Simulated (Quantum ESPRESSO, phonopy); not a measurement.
# K: pressure against volume, fitted and tested on a withheld row

The database entry behind the starting cell lists a temperature near 5 K, so it need not match the best structure at ambient conditions.

System: K, 1 K in the cell, space group Im-3m. From the study “K (Im-3m): a volume series of phonon spectra”.

Method: DFT PBEsol, scalar-relativistic, plane waves, GBRV ultrasoft pseudopotentials (Quantum ESPRESSO 7.5). Settings shared by all rows: cutoff 40 Ry. The printed pressures lie 0.59 GPa below −dE/dV of the same runs on average, in a series that spans 0.34 GPa: energy and stress disagree, as they do when the basis is incomplete, so the pressures are not converged, and volume, bulk modulus and expansion from the fit are rough.

Computed values, one withheld:

| volume (Å³/atom) | pressure (GPa) |
| --- | --- |
| 63.461 | -0.110 |
| 64.442 | ? |
| 65.423 | -0.253 |
| 66.405 | -0.317 |
| 67.386 | -0.375 |
| 68.695 | -0.449 |

Fit the rows given and predict the pressure at volume = 64.442 Å³/atom.

**Law.** The bulk modulus is B = −dP/d ln V, and it changes with volume, so the pressure is fitted as a parabola in u = ln(V/66.405). In symbols, P = c0 + c1 u + c2 u², with pressure in GPa.

**Fit.** Least squares on 5 rows gives c0 = -0.31662, c1 = -4.17479 and c2 = 8.33492.

| volume (Å³/atom) | u | computed | fit | computed − fit |
| --- | --- | --- | --- | --- |
| 63.461 | -0.045347 | -0.110 | -0.1102 | 0.0002 |
| 65.423 | -0.014898 | -0.253 | -0.2526 | -0.0004 |
| 66.405 | 0 | -0.317 | -0.3166 | -0.0004 |
| 67.386 | 0.014665 | -0.375 | -0.3761 | 0.0011 |
| 68.695 | 0.033904 | -0.449 | -0.4486 | -0.0004 |

At V = 66.405, where u = 0, the slope gives B = −dP/d ln V = 4.17 GPa.

**Prediction.** At volume = 64.442 Å³/atom, u = -0.030007, so the law predicts -0.1838 GPa. The computed value is -0.185 GPa, 0.0012 below the prediction (0.6 % of it). The row lies between fitted rows, so this is an interpolation. The miss is 2 times the rms residual of the fit, 0.0006.

Measured cost of this study's runs, whether or not they are used above (Quantum ESPRESSO's pw.x, PBEsol, K, cutoff 40 Ry), all on 8 MPI ranks of Arm Neoverse V1, shared host:

| run | atoms | k-mesh | supercell | runs | wall time |
| --- | --- | --- | --- | --- | --- |
| SCF | 1 | 6×6×6 | – | 1 | 2.5 s |
| cell relaxation | 1 | 10×10×10 | – | 1 | 29 s |
| SCF | 1 | 10×10×10 | – | 6 | 5.7 to 7.6 s each |
| SCF | 8 in the unit cell | 5×5×5 | 2×2×2 | 6 | 3.3 to 4 min each |

[Hosts, paths, dates, database ids (printed as entryN), source tags and the programs' standing remarks are cut or masked in the printed files.]

[A step with changed settings may run another functional than the one named; its input shows which.]
